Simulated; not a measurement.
# ZnIn2S4 (Fd-3m): band gap by G0W0 on LDA

Wanted: the gap of ZnIn2S4 (Fd-3m) with a many-body correction, and the time that it takes.

Main program and level: unnamed code; LDA, then G0W0 on it, plane waves, PAW.

### Step 1. Set-up

Symmetry: Fd-3m, No. 227, cubic system. Conventional cell: a = 10.590 Å, b = 10.590 Å, c = 10.590 Å, α = 90.00°, β = 90.00°, γ = 90.00°. Zn has 4 S at 2.37 Å nearest. Nearest to In lie 6 S at 2.61 Å. S has 1 Zn at 2.37 Å and 3 In at 2.61 Å nearest. Farther neighbours and most contacts between anions are not listed.

Geometry: measured cell, ions relaxed with LDA. The runs that relaxed it are not among those shown. The default PAW set here is soft_2. Its files were made with PBE.

### Step 2. The LDA band structure

Levels along a band path and on the mesh show where this functional puts the band edges.

This step: DFT, LDA, plane waves, PAW.

input.yaml

```yaml
crystal:
  lattice:
    - [0.0, 5.295, 5.295]
    - [5.295, 0.0, 5.295]
    - [5.295, 5.295, 0.0]
  atoms:
    - { symbol: Zn, position: [0.5, 0.5, 0.5] }
    - { symbol: Zn, position: [0.75, 0.75, 0.75] }
    - { symbol: In, position: [0.125, 0.125, 0.125] }
    - { symbol: In, position: [0.625, 0.125, 0.125] }
    - { symbol: In, position: [0.125, 0.125, 0.625] }
    - { symbol: In, position: [0.125, 0.625, 0.125] }
    - { symbol: S, position: [0.3710358026, 0.3710358026, 0.3710358026] }
    - { symbol: S, position: [0.3631074078, 0.8789641974, 0.8789641974] }
    - { symbol: S, position: [0.3710358026, 0.3710358026, 0.8868925922] }
    - { symbol: S, position: [0.8789641974, 0.3631074078, 0.8789641974] }
    - { symbol: S, position: [0.8868925922, 0.3710358026, 0.3710358026] }
    - { symbol: S, position: [0.8789641974, 0.8789641974, 0.8789641974] }
    - { symbol: S, position: [0.3710358026, 0.8868925922, 0.3710358026] }
    - { symbol: S, position: [0.8789641974, 0.8789641974, 0.3631074078] }
kpoints:
  mp_grid: { grid: [4, 4, 4] }
  band_path:
    path:
      - [[0.0, 0.0, 0.0], [0.5, 0.0, 0.5], [0.625, 0.25, 0.625]]
      - [[0.375, 0.375, 0.75], [0.0, 0.0, 0.0], [0.5, 0.5, 0.5], [0.5, 0.25, 0.75], [0.5, 0.0, 0.5]]
    npoints: 10
hamiltonian:
  xc: lda
scf:
  occupations: { method: fermi_dirac, width: 0.02 }
  n_extra_bands: 8
output:
  eigenvalues: true
```

On the command line:

```console
dft run input.yaml --threads 16 --pin off --max-ram 82944MiB --backend cuda --events-out ev --progress --plain --runs-dir out --devices 1 --max-vram 78GiB
```

Numbers of over 12 decimals in the logs are rounded to 6 here.

Log:

```text
scf.n_extra_bands = 8 over 62 filled bands (N_el = 124.0): the run solves 70 bands
GPUs: using 1 of 1 available (devices: 1).
Engine: dft, aarch64-unknown-linux-gnu
Pseudopotentials: kind: paw
Pseudopotential: Zn, paw, valence charge 12, recommended cutoff 420 eV (normal), Zn.paw
Pseudopotential: In, paw, valence charge 13, recommended cutoff 420 eV (normal), In.paw
Pseudopotential: S, paw, valence charge 6, recommended cutoff 420 eV (normal), S.paw
Functional definition: SPW92
  exchange = slater_x
  correlation = pw_c
device memory: the entry about to start is reckoned to put 14.5 GiB on a device that reports 154.3 GiB free (of which the cap on the GPU budget leaves the run 78.0 GiB)
GPU FFT provider: cuFFT
GPU libraries: cuBLAS 13.8.1, cuFFT 12.4.0, cuSOLVER 12.3.2
GPU matrix products: emulated (plane waves: as basis.precision tells), large ones in fixed point in workspaces of 1.00 GiB
Crystal: 14 atoms, lattice volume = 296.912 Å³
Basis set: ecut = 420 eV, 5817 PW (Γ)
Bands: 70, of which v1, the nominal top of the filled ones, is band 62 counted from 1 (61 counted from 0)
Symmetry: 48 space group operations
Space group: Fd-3m (ITA 227), of the structure as read, at distance tolerance 6.7e-5 Å
k-points: 8 of 64
Non-local potential: Zn, projectors of the file, l = 0: 2, l = 1: 2, l = 2: 3, l = 3: 1
Non-local potential: In, projectors of the file, l = 0: 2, l = 1: 2, l = 2: 2, l = 3: 2
Non-local potential: S, projectors of the file, l = 0: 2, l = 1: 2, l = 2: 2
PAW form: soft (Blöchl's): semilocal exchange-correlation on the pseudo side does not see the compensation charge
PAW frozen core: Zn, regenerated for the run's functional, and the local potential with it (the file was generated under x = pbe(κ = 0.804, μ = 0.219515), c = pbe(β = 0.066725))
PAW frozen core: In, regenerated for the run's functional, and the local potential with it (the file was generated under x = pbe(κ = 0.804, μ = 0.219515), c = pbe(β = 0.066725))
PAW frozen core: S, regenerated for the run's functional, and the local potential with it (the file was generated under x = pbe(κ = 0.804, μ = 0.219515), c = pbe(β = 0.066725))
PAW one-centre angular grid: Zn, 590 points (default); XC on 64 Gauss nodes
PAW one-centre angular grid: In, 590 points (default); XC on 64 Gauss nodes
PAW one-centre angular grid: S, 110 points (default); XC on 64 Gauss nodes
Initial density: superposition of atomic densities (neutral atoms: chi_scale 0, normalization atom), corrected by the library's trained network
Initial wavefunctions: pseudopotential atomic-orbital guess
GPU buffer pool allocated for 157464 grid points (all kernels)
GPU transforms: local potential and band sums: pruned to the plane-wave sphere, on 50×54×54
Functional: x = slater, c = lda
SCF iter   1: F=—  HF=-35286.513609 eV  |F-HF|=—  |Δ(HF+E_count)|=         —  Δρ=8.23e-3  dr2=1.73e-1  ethr=1.77e-3  ⟨swp⟩=8.5  Hψ=2370  notcnv=0
preconditioner: auto → Resta (q_TF=auto, 2.359 Å⁻¹)  ε∞=5.4  [insulator: Δε(μ)=1.035 eV  Ē_g=11.489 eV  σ=0.020 eV  W_gap=1.00  n_scr=58 (ndim 8)  ℏωp=24.0 eV  f_vac=0.023  D(μ)=0.00/eV (n_scr^D=0)  ε∞_Penn≈5.4]
SCF iter   2: F=—  HF=-35286.467536 eV  |F-HF|=—  |Δ(HF+E_count)|=   4.61e-2  Δρ=3.78e-3  dr2=3.73e-2  ethr=1.40e-4  ⟨swp⟩=3.0  Hψ=1184  notcnv=0  defer=21
SCF iter   3: F=—  HF=-35286.456986 eV  |F-HF|=—  |Δ(HF+E_count)|=   1.06e-2  Δρ=1.29e-3  dr2=2.77e-3  ethr=3.01e-5  ⟨swp⟩=3.4  Hψ=1072  notcnv=0  defer=26
SCF iter   4: F=—  HF=-35286.456010 eV  |F-HF|=—  |Δ(HF+E_count)|=   9.77e-4  Δρ=4.71e-4  dr2=4.85e-4  ethr=2.23e-6  ⟨swp⟩=2.0  Hψ=840  notcnv=0  defer=26
SCF iter   5: F=—  HF=-35286.455577 eV  |F-HF|=—  |Δ(HF+E_count)|=   4.33e-4  Δρ=1.33e-4  dr2=5.61e-5  ethr=3.91e-7  ⟨swp⟩=2.0  Hψ=763  notcnv=0  defer=26
SCF iter   6: F=—  HF=-35286.455821 eV  |F-HF|=—  |Δ(HF+E_count)|=   2.45e-4  Δρ=2.96e-5  dr2=2.84e-6  ethr=4.52e-8  ⟨swp⟩=2.0  Hψ=752  notcnv=0  defer=26
SCF iter   7: F=—  HF=-35286.455822 eV  |F-HF|=—  |Δ(HF+E_count)|=   8.13e-7  Δρ=5.07e-6  dr2=1.21e-7  ethr=2.29e-9  ⟨swp⟩=2.0  Hψ=802  notcnv=0  defer=26
SCF iter   8: F=-35286.455822 eV  HF=-35286.455822 eV  |F-HF|=3.57e-9  |Δ(HF+E_count)|=   3.17e-8  Δρ=1.63e-6  dr2=1.21e-8  ethr=8.06e-11  ⟨swp⟩=7.8  Hψ=1608  notcnv=0
SCF 1 converged in 8 iterations: F = -35286.455822 eV  dr2 = 1.21e-8
  greatest PAW one-centre occupation: 0.987 electrons in one spin orbital (limit 2), on the In atom at site 3 (counted from 0), in its partial waves of l = 2
device memory: the entry about to start is reckoned to put 11.7 GiB on a device that reports 154.2 GiB free (of which the cap on the GPU budget leaves the run 78.0 GiB)
NSCF: frozen V_eff on 62 k-points, pencils in batches of 32, up to order 308
SCF converged after 8 iterations
Free energy (F): -35286.455822 eV
Harris-Foulkes:  -35286.455822 eV  (|F-HF|=3.57e-9)
Internal energy: -35286.455822 eV  (E = F + TS)
E sigma→0 (E₀):  -35286.455822 eV
Fermi energy:    7.041037 eV
--- Per-component energies (eV) ---
  E_band       = -172.240424
  E_kinetic    = 2100.255822
  E_local      = -9929.913839  (includes V_loc(G=0)·N_el)
  E_nonlocal   = 2959.161955
  E_hartree    = 3991.818754
  E_xc         = -1891.008303
  E_vxc        = -1208.995519  (∫ρ·V_xc dr)
  E_paw        = -24139.640571  (= ΣΔE_a)
  E_vpaw       = -2076.393104  (= ΣTr[D̂ρ^β])
  E_aug_tail   = -0.000598  (compensation charges beyond the density's cutoff)
  E_ewald      = -8382.607052
  E_core_change = 5.478008  (= ΣΔE_core)
  E_smearing   = -0.000000  (= −TS)
  E_closure    = -0.000000  (closes the sum)
  Σ components = -35286.455822   (vs F -35286.455822, Δ=0.00e0)
--- Band table (eV; the first three rows and the last of 8) ---
  k-point 0: bands = [... 58 lower, 6.3387, 6.3511, 6.3511, 6.3511, 7.5690, 7.9866, 7.9866, 7.9866, ... 4 higher]
  k-point 1: bands = [... 58 lower, 6.0283, 6.1598, 6.3954, 6.3954, 8.3457, 8.5489, 8.5489, 8.8079, ... 4 higher]
  k-point 2: bands = [... 58 lower, 5.9792, 5.9792, 6.4213, 6.4213, 8.8346, 9.2396, 9.2396, 9.5654, ... 4 higher]
  k-point 7: bands = [... 58 lower, 5.6012, 5.6012, 6.1788, 6.1788, 9.7391, 9.7391, 9.9122, 9.9122, ... 4 higher]
```

It took 2 s on 1 × NVIDIA GB200 (shared by 2 runs) with 16 threads of Arm Neoverse V2, shared host; peak memory 1.1 GiB; 5 s of CPU time.

The column dr2 measures how far the density is from self-consistency, as an energy; F and HF (Harris–Foulkes) agree once it is small.

This step gave:

* filled bands: 62
* gap: 1.109 eV
* valence top at: k = (0.300, 0.300, 0.600)
* conduction bottom at: Γ
* least direct gap: 1.218 eV

Over mesh and path the gap is 1.109 eV, from k = (0.300, 0.300, 0.600) to k = Γ. The least direct gap found is 1.218 eV, at k = Γ. On the 4×4×4 mesh alone the same run gives 1.112 eV, so that mesh misses an edge of LDA: 1.112 − 1.109 = +0.003 eV.

The electronic bands at the labelled points (eV, zero at the top of the highest nominally filled band):

```csv
point,band 59,band 60,band 61,band 62,band 63,band 64,band 65,band 66
Γ,-0.12,-0.11,-0.11,-0.11,1.11,1.53,1.53,1.53
halfway,-0.48,-0.48,-0.13,-0.13,2.00,2.44,2.44,2.59
X,-0.56,-0.56,-0.15,-0.15,3.13,3.13,3.46,3.46
halfway,-0.70,-0.63,-0.24,-0.11,3.15,3.16,3.45,3.46
U,-0.97,-0.75,-0.42,-0.04,3.08,3.20,3.39,3.51
jump to K,-0.97,-0.75,-0.42,-0.04,3.08,3.20,3.39,3.51
halfway,-0.49,-0.40,-0.34,-0.03,2.22,2.26,2.33,2.71
Γ,-0.12,-0.11,-0.11,-0.11,1.11,1.53,1.53,1.53
halfway,-0.43,-0.30,-0.06,-0.06,1.89,2.09,2.09,2.35
L,-0.48,-0.48,-0.04,-0.04,2.37,2.78,2.78,3.11
halfway,-0.81,-0.57,-0.31,-0.07,2.81,2.98,3.07,3.51
W,-0.86,-0.86,-0.28,-0.28,3.28,3.28,3.45,3.45
halfway,-0.77,-0.77,-0.20,-0.20,3.20,3.20,3.45,3.45
X,-0.56,-0.56,-0.15,-0.15,3.13,3.13,3.46,3.46
```

### Step 3. The quasiparticle correction

G0W0 replaces the xc potential by a self-energy built once from the orbitals of the start. Levels are corrected in the window of bands that the input names, at points of the mesh.

This step: G0W0 on LDA, plane waves, PAW.

Edit input.yaml of step 2 so:

```diff
@@ -22,13 +22,12 @@
   mp_grid: { grid: [4, 4, 4] }
-  band_path:
-    path:
-      - [[0.0, 0.0, 0.0], [0.5, 0.0, 0.5], [0.625, 0.25, 0.625]]
-      - [[0.375, 0.375, 0.75], [0.0, 0.0, 0.0], [0.5, 0.5, 0.5], [0.5, 0.25, 0.75], [0.5, 0.0, 0.5]]
-    npoints: 10
 hamiltonian:
   xc: lda
+  pseudopotentials: { kind: paw, source: dft }
 scf:
-  occupations: { method: fermi_dirac, width: 0.02 }
-  n_extra_bands: 8
-output:
-  eigenvalues: true
+  occupations: { method: fixed }
+gw:
+  n_empty_bands: 2991
+  ecut_chi: 270.0
+  qp_bands: [v4, c4]
+  qp_kpoints: band_edges
+  screening: { model: contour_deformation }
```

Log:

```text
GPUs: using 1 of 1 available (devices: 1).
[...]
Crystal: 14 atoms, lattice volume = 296.912 Å³
Basis set: ecut = 710 eV, 12675 PW (Γ)
Bands: 104, of which v1, the nominal top of the filled ones, is band 86 counted from 1 (85 counted from 0)
Symmetry: 48 space group operations
[...]
k-points: 8 of 64
[...]
SCF iter   1: F=—  HF=-57092.507985 eV  |F-HF|=—  |Δ(HF+E_count)|=         —  Δρ=4.17e-2  dr2=3.20e0  ethr=3.10e-3  ⟨swp⟩=5.0  Hψ=2603  notcnv=0  defer=106
[...]
SCF iter   9: F=-57091.522596 eV  HF=-57091.522596 eV  |F-HF|=2.61e-8  |Δ(HF+E_count)|=   1.14e-7  Δρ=4.75e-6  dr2=5.67e-8  ethr=5.81e-11  ⟨swp⟩=14.1  Hψ=3982  notcnv=0
SCF 1 converged in 9 iterations: F = -57091.522596 eV  dr2 = 5.67e-8
[...]
NSCF: frozen V_eff on 8 k-points
[...]
SCF converged after 9 iterations
[...]
0    90      8.9890   -10.0682    -3.6053   -13.9963  0.7865     9.3129     9.3118  root
     1    83      7.0303   -18.9474     1.9073   -16.3705  0.7444     6.3515     6.3607  root
     1    84      7.1619   -18.5505     1.8890   -15.9857  0.7415     6.4766     6.4862  root
     1    85      7.3973   -19.3349     1.8464   -16.8195  0.7448     6.7197     6.7283  root
     1    86      7.3973   -19.3349     1.8464   -16.8195  0.7448     6.7197     6.7283  root
     1    87      9.3486   -10.1594    -3.8566   -14.3881  0.7843     9.7223     9.7207  root
     1    88      9.5515   -10.0692    -3.8497   -14.2744  0.7824     9.9085     9.9070  root
     1    89      9.5515   -10.0692    -3.8497   -14.2744  0.7824     9.9085     9.9070  root
     1    90      9.8109   -11.7296    -3.9075   -15.9926  0.7793    10.1679    10.1664  root
     2    83      6.9811   -19.1597     1.9525   -16.5334  0.7445     6.2980     6.3073  root
     2    84      6.9811   -19.1597     1.9525   -16.5334  0.7445     6.2980     6.3073  root
     2    85      7.4231   -19.4182     1.8389   -16.9119  0.7453     6.7472     6.7557  root
     2    86      7.4231   -19.4182     1.8389   -16.9119  0.7453     6.7472     6.7557  root
     2    87      9.8376   -10.2830    -4.1309   -14.8419  0.7791    10.2680    10.2656  root
     2    88     10.2423   -10.4304    -4.1919   -15.0318  0.7742    10.6542    10.6518  root
     2    89     10.2423   -10.4304    -4.1919   -15.0318  0.7742    10.6542    10.6518  root
     2    90     10.5694    -8.9892    -4.3008   -13.7200  0.7848    11.0021    10.9993  root
     3    83      6.9772   -19.0343     1.9109   -16.4534  0.7448     6.2979     6.3072  root
     3    84      6.9772   -19.0343     1.9109   -16.4534  0.7448     6.2979     6.3072  root
     3    85      7.3288   -18.8537     1.8519   -16.3266  0.7431     6.6446     6.6537  root
     3    86      7.3305   -19.3094     1.8990   -16.7357  0.7435     6.6468     6.6559  root
     3    87      9.4654    -9.8759    -3.8772   -14.1272  0.7852     9.8412     9.8395  root
     3    88      9.9053   -10.3820    -3.9454   -14.6864  0.7779    10.2660    10.2643  root
     3    89      9.9053   -10.3820    -3.9454   -14.6864  0.7779    10.2660    10.2643  root
     3    90     10.0555   -12.2766    -3.9174   -16.5395  0.7731    10.4025    10.4011  root
     4    83      6.7628   -18.7055     1.9910   -16.0412  0.7415     6.0795     6.0897  root
     4    84      6.8925   -18.9758     1.9625   -16.3522  0.7423     6.2218     6.2314  root
     4    85      7.0657   -18.8968     1.9567   -16.2661  0.7418     6.3821     6.3918  root
     4    86      7.4111   -19.3654     1.8431   -16.8515  0.7453     6.7318     6.7404  root
     4    87     10.2858   -10.5908    -4.1841   -15.1895  0.7755    10.7029    10.7003  root
     4    88     10.3895   -10.6281    -4.2368   -15.2768  0.7709    10.8041    10.8015  root
     4    89     10.6058   -10.8198    -4.2854   -15.5114  0.7676    11.0147    11.0120  root
     4    90     10.9161   -11.7088    -4.3728   -16.4981  0.7664    11.3355    11.3326  root
     5    83      6.7741   -18.4733     1.9492   -15.8697  0.7405     6.1099     6.1198  root
     5    84      6.8751   -18.8950     1.9974   -16.2316  0.7410     6.1991     6.2091  root
     5    85      7.0020   -18.7670     1.9708   -16.1207  0.7410     6.3167     6.3266  root
     5    86      7.4590   -19.4533     1.8190   -16.9678  0.7460     6.7843     6.7926  root
     5    87     10.0222   -10.0920    -4.0930   -14.5808  0.7781    10.4202    10.4180  root
     5    88     10.1796   -10.6294    -4.1332   -15.1685  0.7762    10.5878    10.5855  root
     5    89     10.2480   -10.4756    -4.1452   -15.0126  0.7733    10.6420    10.6398  root
[...]
6    87     10.5882   -11.0846    -4.2523   -15.7528  0.7708    11.0068    11.0041  root
     6    88     10.5882   -11.0846    -4.2523   -15.7528  0.7708    11.0068    11.0041  root
     6    89     10.9268   -11.0161    -4.4134   -15.8440  0.7619    11.3446    11.3414  root
     6    90     10.9268   -11.0161    -4.4134   -15.8440  0.7619    11.3446    11.3414  root
     7    83      6.6033   -18.7201     2.0563   -15.9996  0.7390     5.9287     5.9392  root
     7    84      6.6033   -18.7201     2.0563   -15.9996  0.7390     5.9287     5.9392  root
     7    85      7.1806   -19.1220     1.9173   -16.5330  0.7435     6.4997     6.5089  root
     7    86      7.1806   -19.1220     1.9173   -16.5330  0.7435     6.4997     6.5089  root
     7    87     10.7420   -10.9303    -4.3668   -15.7155  0.7644    11.1634    11.1604  root
     7    88     10.7420   -10.9303    -4.3668   -15.7155  0.7644    11.1634    11.1604  root
     7    89     10.9149   -11.4359    -4.4233   -16.2961  0.7657    11.3552    11.3518  root
     7    90     10.9149   -11.4359    -4.4233   -16.2961  0.7657    11.3552    11.3518  root
```

Run time: 6.4 min. Hardware: 1 × NVIDIA GB200 (shared by 2 runs) with 16 threads; peak memory 22 GiB.

Numbers from this step:

- bands summed: 3077
- RPA ε∞ on this mesh (eigenvalues): 7.854, 7.854, 7.854
- plane waves in the screening matrix: 2975
- q-points in the mesh: 64
- G0W0 gap over the corrected points: 2.193 eV
- k of the valence top: 0, 0.25, -0.25
- k of the conduction bottom: 0, 0, 0
- starting gap on the mesh: 1.113 eV
- Z at the valence top: 0.7460
- Z at the conduction bottom: 0.7895
- least direct G0W0 gap over the corrected points: 2.308 eV

Over all 8 irreducible mesh points the G0W0 gap is 2.193 eV, from k = (0.000, 0.250, -0.250) to k = Γ. The LDA gap of this run on the mesh is 1.113 eV. The two states that bound the G0W0 gap lie that far apart at the start, so the correction of the gap is 2.193 − 1.113 = +1.080 eV. The start of this run differs from the step before in files (soft_2 PAW and hard PAW) and plane-wave cutoff (420 eV and 710 eV).

Labels follow the order of the start: v1 is the top filled band, c1 the lowest empty one; levels that stay degenerate share a row, the window can cut a multiplet, doubted levels are not marked in this list, bands outside the window were not corrected, and the list may be a part of the corrected levels. The levels before and after the correction (eV, zero at the valence-band top of each column):

|  | conduction bottom | valence top |
| --- | --- | --- |
| Kohn-Sham | 1.11 | 0.00 |
| G0W0 | 2.19 | 0.00 |

```csv
,level,occupation,energy (eV)
Kohn-Sham,Γ v3-v1,2,-0.106
Kohn-Sham,Γ c1,0,1.113
Kohn-Sham,Γ c2-c3,0,1.530
Kohn-Sham,(0 0.25 -0.25) v3,2,-0.584
Kohn-Sham,(0 0.25 -0.25) v2,2,-0.457
Kohn-Sham,(0 0.25 -0.25) v1,2,0.000
Kohn-Sham,(0 0.25 -0.25) c1,0,2.563
Kohn-Sham,(0 0.25 -0.25) c2,0,2.721
Kohn-Sham,(0 0.25 -0.25) c3,0,2.789
G0W0,Γ v3-v1,2,-0.115
G0W0,Γ c1,0,2.193
G0W0,Γ c2-c3,0,2.519
G0W0,(0 0.25 -0.25) v3,2,-0.583
G0W0,(0 0.25 -0.25) v2,2,-0.466
G0W0,(0 0.25 -0.25) v1,2,0.000
G0W0,(0 0.25 -0.25) c1,0,3.625
G0W0,(0 0.25 -0.25) c2,0,3.793
G0W0,(0 0.25 -0.25) c3,0,3.847
```

The parts of the quasiparticle energy for the two states that bound the G0W0 gap, in eV on the run's own scale (QP = start + Σx + Σc − Vxc, with Σc at the quasiparticle energy):

```csv
edge,k,band,start,Σx,Σc,Vxc,Z,QP
valence top,"(0.000, 0.250, -0.250)",86,7.459,−19.453,1.819,−16.968,0.746,6.793
conduction bottom,Γ,87,8.572,−11.579,−3.895,−15.887,0.789,8.986
```

[end of part 1 of 2]

[Paths, hosts, dates, memory and timing lines, banners, echoed tables and standing remarks are left out of the program output.]

[Logs are printed without paths, hosts, clocks, repeated set-up lines and the standing remarks that a program may print on its own settings, such as how far it seeks lower states.]

[Runs of the session that timed out or met a known fault of the program may be left out.]

[Cells called generated may have been cut or substituted from an entry of the Crystallography Open Database or the Materials Project.]

[Hosts, paths, dates, database ids (printed as entryN), source tags and the programs' standing remarks are cut or masked in the printed files.]

[Where an RPA ε∞ is given, it is that of the G0W0 mesh and is not shown converged in it. Names of k-points follow the symmetry that the program found, which can be lower than the space group named. Band edges on a path are those of the sampled points; other points can move an edge, and change direct to indirect where valleys lie close.]

[Hybrid gaps are those of their k-mesh and are not shown converged in it.]
